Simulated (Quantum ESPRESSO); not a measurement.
# CaMn2Bi2: parallel and opposed starts

Wanted: the moments of CaMn2Bi2 and the energy of each order that was tried.

Main program and level: Quantum ESPRESSO 7.5; PBE; plane waves with GBRV 1.5 PBE potentials, no spin-orbit coupling.

Experimental background.

For CaMn2Bi2, hexagonal Ce2SO2-type (from earlier work, 5 K), “Putative hybridization gap in CaMn2Bi2 under applied pressure” (2019, arxiv:1907.09984) quotes earlier work: moment (ordered Mn moment) 3.85 μB [literature value from an earlier report, quoted in the introduction alongside …].

**1. The starting structure**

Symmetry: P-3m1, No. 164, trigonal system. Conventional cell: a = 4.626 Å, b = 4.626 Å, c = 7.729 Å, α = 90.00°, β = 90.00°, γ = 120.00°. Ca has 6 Bi at 3.29 Å nearest. Nearest to Mn lie 4 Bi at 2.86 to 2.87 Å. Nearest to Bi lie 4 Mn at 2.86 to 2.87 Å and 3 Ca at 3.29 Å. Farther neighbours are not listed.

Structure file:

```cif
data_structure
_symmetry_space_group_name_H-M 'P-3m1'
_symmetry_Int_Tables_number 164
_cell_length_a 4.6264
_cell_length_b 4.6264
_cell_length_c 7.7288
_cell_angle_alpha 90.000
_cell_angle_beta 90.000
_cell_angle_gamma 120.000
_cell_volume 143.26
loop_
_atom_site_label
_atom_site_type_symbol
_atom_site_symmetry_multiplicity
_atom_site_Wyckoff_symbol
_atom_site_fract_x
_atom_site_fract_y
_atom_site_fract_z
_atom_site_occupancy
Ca1 Ca 1 a 0.00000 0.00000 0.00000 1
Mn1 Mn 2 d 0.66667 0.33333 0.62073 1
Bi1 Bi 2 d 0.66667 0.33333 0.24881 1
```

The cell comes from Materials Project 2023-11-01, a database of computed structures, and need not be the stable phase.

**2. Start 1: ferro ++**

The signs are those of the starting moments on the seeded atoms, the atoms that are given a moment.

File pw.in:

```
&CONTROL
  calculation = 'scf'
  prefix = 'pwscf'
  outdir = './tmp'
  pseudo_dir = './pseudo'
  disk_io = 'nowf'
/
&SYSTEM
  ibrav = 0
  celldm(1) = 8
  nat = 5
  ntyp = 3
  ecutwfc = 40
  ecutrho = 280
  nbnd = 49
  occupations = 'smearing'
  smearing = 'fd'
  degauss = 0.00367493
  nspin = 2
  starting_magnetization(1) = 0
  starting_magnetization(2) = 0.2333
  starting_magnetization(3) = 0
/
&ELECTRONS
  conv_thr = 1d-08
  electron_maxstep = 150
  mixing_beta = 0.3
/
ATOMIC_SPECIES
Ca     40.0780 ca_pbe_v1.uspp.F.UPF
Mn     54.9380 mn_pbe_v1.5.uspp.F.UPF
Bi    208.9804 bi_pbe_v1.uspp.F.UPF
CELL_PARAMETERS alat
   1.0928243312400    0.0000000000000    0.0000000000000
  -0.5464121656318    0.9464136327467    0.0000000000000
   0.0000000000000    0.0000000000000    1.8256625192748
ATOMIC_POSITIONS crystal
Ca      0.0000000000    0.0000000000    0.0000000000
Mn      0.6666666700    0.3333333300    0.6207350000
Mn      0.3333333300    0.6666666700    0.3792650000
Bi      0.6666666700    0.3333333300    0.2488090000
Bi      0.3333333300    0.6666666700    0.7511910000
K_POINTS automatic
8 8 4 0 0 0
```

Command:

```sh
OMP_NUM_THREADS=1 mpirun -n 4 pw.x -nk 4 -in pw.in > pw.out
```

The log of the run:

```text
Program PWSCF v.7.5 starts

     Message from routine setup:
     using ibrav=0 with symmetry is DISCOURAGED, use correct ibrav instead

     K-points division:     npool     =       4
     Subspace diagonalization in iterative solution of the eigenvalue problem:

     G-vector sticks info
     --------------------
     sticks:   dense  smooth     PW     G-vecs:    dense   smooth      PW
     Sum        1483     847    253                76511    33101    5239

     Using Slab Decomposition

     bravais-lattice index     =            0
     lattice parameter (alat)  =       8.0000  a.u.
     unit-cell volume          =     966.7670 (a.u.)^3
     number of atoms/cell      =            5
     number of atomic types    =            3
     number of electrons       =        70.00
     number of Kohn-Sham states=           49
     kinetic-energy cutoff     =      40.0000  Ry
     charge density cutoff     =     280.0000  Ry
     scf convergence threshold =      1.0E-08
     mixing beta               =       0.3000
     number of iterations used =            8  plain     mixing
     Exchange-correlation= SLA  PW   PBE  PBE
                           (   1   4   3   4   0   0   0)

     celldm(1)=   8.000000  celldm(2)=   0.000000  celldm(3)=   0.000000
     celldm(4)=   0.000000  celldm(5)=   0.000000  celldm(6)=   0.000000

     crystal axes: (cart. coord. in units of alat)
               a(1) = (   1.092824   0.000000   0.000000 )
               a(2) = (  -0.546412   0.946414   0.000000 )
               a(3) = (   0.000000   0.000000   1.825663 )

     reciprocal axes: (cart. coord. in units 2 pi/alat)
               b(1) = (  0.915060  0.528310 -0.000000 )
               b(2) = (  0.000000  1.056620  0.000000 )
               b(3) = (  0.000000 -0.000000  0.547746 )

     PseudoPot. # 1 for Ca read from file:
     ca_pbe_v1.uspp.F.UPF
     Pseudo is Ultrasoft + core correction, Zval = 10.0
     Generated by new atomic code, or converted to UPF format
     Using radial grid of  845 points,  6 beta functions with:
                l(1) =   0
                l(2) =   0
                l(3) =   1
                l(4) =   1
                l(5) =   2
                l(6) =   2
     Q(r) pseudized with  8 coefficients,  rinner =    1.500   1.500   1.500
                                                       1.500   1.500

     PseudoPot. # 2 for Mn read from file:
     mn_pbe_v1.5.uspp.F.UPF
     Pseudo is Ultrasoft + core correction, Zval = 15.0
     Generated by new atomic code, or converted to UPF format
     Using radial grid of  859 points,  6 beta functions with:
                l(1) =   0
                l(2) =   0
                l(3) =   1
                l(4) =   1
                l(5) =   2
                l(6) =   2
     Q(r) pseudized with  8 coefficients,  rinner =    0.950   0.950   0.950
                                                       0.950   0.950

     PseudoPot. # 3 for Bi read from file:
     bi_pbe_v1.uspp.F.UPF
     Pseudo is Ultrasoft + core correction, Zval = 15.0
     Generated by new atomic code, or converted to UPF format
     Using radial grid of  899 points,  6 beta functions with:
                l(1) =   0
                l(2) =   0
                l(3) =   1
                l(4) =   1
                l(5) =   2
                l(6) =   2
     Q(r) pseudized with  6 coefficients,  rinner =    1.000   1.000   1.000
                                                       1.000   1.000

     atomic species   valence    mass     pseudopotential
     Ca               10.00    40.07800     Ca( 1.00)
     Mn               15.00    54.93800     Mn( 1.00)
     Bi               15.00   208.98040     Bi( 1.00)

     Starting magnetic structure
     atomic species   magnetization
     Ca              0.000
     Mn              0.233
     Bi              0.000

     12 Sym. Ops., with inversion, found

   Cartesian axes

     site n.     atom                  positions (alat units)
         1        Ca     tau(   1) = (   0.0000000   0.0000000   0.0000000  )
         2        Mn     tau(   2) = (   0.5464122   0.3154712   1.1332526  )
         3        Mn     tau(   3) = (  -0.0000000   0.6309424   0.6924099  )
         4        Bi     tau(   4) = (   0.5464122   0.3154712   0.4542413  )
         5        Bi     tau(   5) = (  -0.0000000   0.6309424   1.3714213  )

     number of k points=    35  Fermi-Dirac smearing, width (Ry)=  0.0037
                       cart. coord. in units 2pi/alat
        k(    1) = (   0.0000000   0.0000000   0.0000000), wk =   0.0039062
        k(    2) = (   0.0000000   0.0000000   0.1369366), wk =   0.0078125
        k(    3) = (   0.0000000   0.0000000  -0.2738732), wk =   0.0039062
        k(    4) = (   0.0000000   0.1320776   0.0000000), wk =   0.0234375
        k(    5) = (   0.0000000   0.1320776   0.1369366), wk =   0.0234375
        [... 30 further k-points ...]

     Dense  grid:    76511 G-vectors     FFT dimensions: (  48,  48,  80)

     Smooth grid:    33101 G-vectors     FFT dimensions: (  36,  36,  60)

     Check: negative core charge=   -0.000022
     Generating pointlists ...
     new r_m :   0.3207 (alat units)  2.5656 (a.u.) for type    1
     new r_m :   0.2782 (alat units)  2.2255 (a.u.) for type    2
     new r_m :   0.2782 (alat units)  2.2255 (a.u.) for type    3

     Initial potential from superposition of free atoms

     starting charge      66.9943, renormalised to      70.0000

     negative rho (up, down):  4.402E-02 4.407E-02
     Starting wfcs are   54 randomized atomic wfcs

     Self-consistent Calculation

     iteration #  1     ecut=    40.00 Ry     beta= 0.30
     Davidson diagonalization with overlap
     ethr =  1.00E-02,  avg # of iterations =  4.0

     negative rho (up, down):  4.392E-02 4.402E-02

     total energy              =    -863.60370915 Ry
     estimated scf accuracy    <      12.52082717 Ry

     total magnetization       =     4.69 Bohr mag/cell
     absolute magnetization    =     5.09 Bohr mag/cell

     iteration #  2     ecut=    40.00 Ry     beta= 0.30
     Davidson diagonalization with overlap
     ethr =  1.00E-02,  avg # of iterations =  3.6

     negative rho (up, down):  4.316E-02 4.324E-02

     total energy              =    -864.93500798 Ry
     estimated scf accuracy    <      40.63308748 Ry

     total magnetization       =     1.23 Bohr mag/cell
     absolute magnetization    =     1.23 Bohr mag/cell

     iteration #  3     ecut=    40.00 Ry     beta= 0.30
     Davidson diagonalization with overlap
     ethr =  1.00E-02,  avg # of iterations =  2.0

     negative rho (up, down):  4.353E-02 4.380E-02

     total energy              =    -867.78793839 Ry
     estimated scf accuracy    <       0.33222844 Ry

     total magnetization       =     7.13 Bohr mag/cell
     absolute magnetization    =     7.50 Bohr mag/cell

     [... further iterations left out ...]

     iteration # 13     ecut=    40.00 Ry     beta= 0.30
     Davidson diagonalization with overlap
     ethr =  2.09E-09,  avg # of iterations =  3.2

     negative rho (up, down):  4.548E-02 4.615E-02

     total energy              =    -867.87878935 Ry
     estimated scf accuracy    <       0.00000091 Ry

     total magnetization       =     9.20 Bohr mag/cell
     absolute magnetization    =     9.33 Bohr mag/cell

     iteration # 14     ecut=    40.00 Ry     beta= 0.30
     Davidson diagonalization with overlap
     ethr =  1.29E-09,  avg # of iterations =  2.0

     negative rho (up, down):  4.548E-02 4.615E-02

     total energy              =    -867.87878971 Ry
     estimated scf accuracy    <       0.00000005 Ry

     total magnetization       =     9.20 Bohr mag/cell
     absolute magnetization    =     9.33 Bohr mag/cell

     iteration # 15     ecut=    40.00 Ry     beta= 0.30
     Davidson diagonalization with overlap
     ethr =  6.63E-11,  avg # of iterations =  3.8

     negative rho (up, down):  4.548E-02 4.615E-02

     total energy              =    -867.87878983 Ry
     estimated scf accuracy    <       0.00000001 Ry

     total magnetization       =     9.20 Bohr mag/cell
     absolute magnetization    =     9.33 Bohr mag/cell

     iteration # 16     ecut=    40.00 Ry     beta= 0.30
     Davidson diagonalization with overlap
     ethr =  1.48E-11,  avg # of iterations =  3.2

     negative rho (up, down):  4.548E-02 4.615E-02

     Magnetic moment per site  (integrated on atomic sphere of radius R)
     atom   1 (R=0.321)  charge=  8.5638  magn=  0.0726
     atom   2 (R=0.278)  charge= 13.5987  magn=  4.2003
     atom   3 (R=0.278)  charge= 13.5987  magn=  4.2003
     atom   4 (R=0.278)  charge= 12.4156  magn= -0.0086
     atom   5 (R=0.278)  charge= 12.4156  magn= -0.0086

     End of self-consistent calculation

     [... lines left out ...]
     the Fermi energy is     9.2725 ev

!    total energy              =    -867.87878991 Ry
     estimated scf accuracy    <          6.0E-09 Ry
     smearing contrib. (-TS)   =      -0.00244769 Ry
     internal energy E=F+TS    =    -867.87634222 Ry

     The total energy is F=E-TS. E is the sum of the following terms:
     one-electron contribution =    -469.88865014 Ry
     hartree contribution      =     261.65098852 Ry
     xc contribution           =    -194.56723954 Ry
     ewald contribution        =    -465.07144106 Ry

     total magnetization       =     9.20 Bohr mag/cell
     absolute magnetization    =     9.33 Bohr mag/cell

     convergence has been achieved in  16 iterations

=------------------------------------------------------------------------------=
   JOB DONE.
=------------------------------------------------------------------------------=
```

Elapsed: 89 s, on 4 MPI ranks of Intel Xeon Platinum 8488C (Sapphire Rapids), shared host; peak memory 0.89 GiB.

Spin moment in the atom's sphere by atom:

```
atom  spin moment in the atom's sphere (μB)
 Ca1                                   0.07
 Mn2                                   4.20
 Mn3                                   4.20
 Bi4                                  -0.01
 Bi5                                  -0.01
```

Read from the output:

```
smearing term TS       : 0.03330 eV
magnetization          : 9.198 μB
absolute magnetization : 9.327 μB
final state            : ferromagnetic
```

Spin density in the ac plane at fractional y = 0.333, with atoms of Mn and Bi within 0.2 Å of it.

Ten even steps from '_' (0.0 e/Å³) to '@' (6.1 e/Å³), each cell a mean:
```
____________________________
____________________________
____________________________
____________________________
____________________________
____________________________
__________________....______
________________--**==..____
______________..++@@##..____
________________--**==..____
__________________..________
____________________________
____________________________
____________________________
____________________________
____________________________
____________________________
____________________________
____________________________
____________________________
____________________________
____________________________
____________________________
```
Columns run along a (4.6 Å), rows up along c (7.7 Å). Atoms in or near the plane, at fractional coordinates: Mn at (0.67, 0.62), Bi at (0.67, 0.25).

Valence density in the ac plane at fractional y = 0.333, with atoms of Mn and Bi within 0.2 Å of it. It is the smooth field of the valence electrons, not physical close to the nuclei.

Ten steps, logarithmic in the rise over the least value, from '0' (0 e/Å³) to '9' (16 e/Å³), each cell a mean:
```
00000000000000
00000000000000
00110000000000
11111000000000
11111100000000
11111111222111
11111112565311
11111114899521
00000125999621
00000014898521
00000012465310
00000001222110
00000011111110
00000112222211
10000123444321
10001124677531
10001136747642
10001136757642
00000124677531
00000113444321
00000011222110
00000000111000
00000000000000
```
Columns run along a (4.6 Å), rows up along c (7.7 Å). Atoms in or near the plane, at fractional coordinates: Mn at (0.67, 0.62), Bi at (0.67, 0.25).

[end of part 1 of 3]

[Logs and program files are shortened in this print: banners, set-up blocks, solver, clock and traceback lines can be left out without a mark of their own.]

[Logs are printed without paths, hosts, clocks, repeated set-up lines and the standing remarks that a program may print on its own settings, such as how far it seeks lower states.]

[Hosts, paths, dates, database ids (printed as entryN), source tags and the programs' standing remarks are cut or masked in the printed files.]

[Where a cell is said to come from a database of computed structures, the database is the Materials Project.]
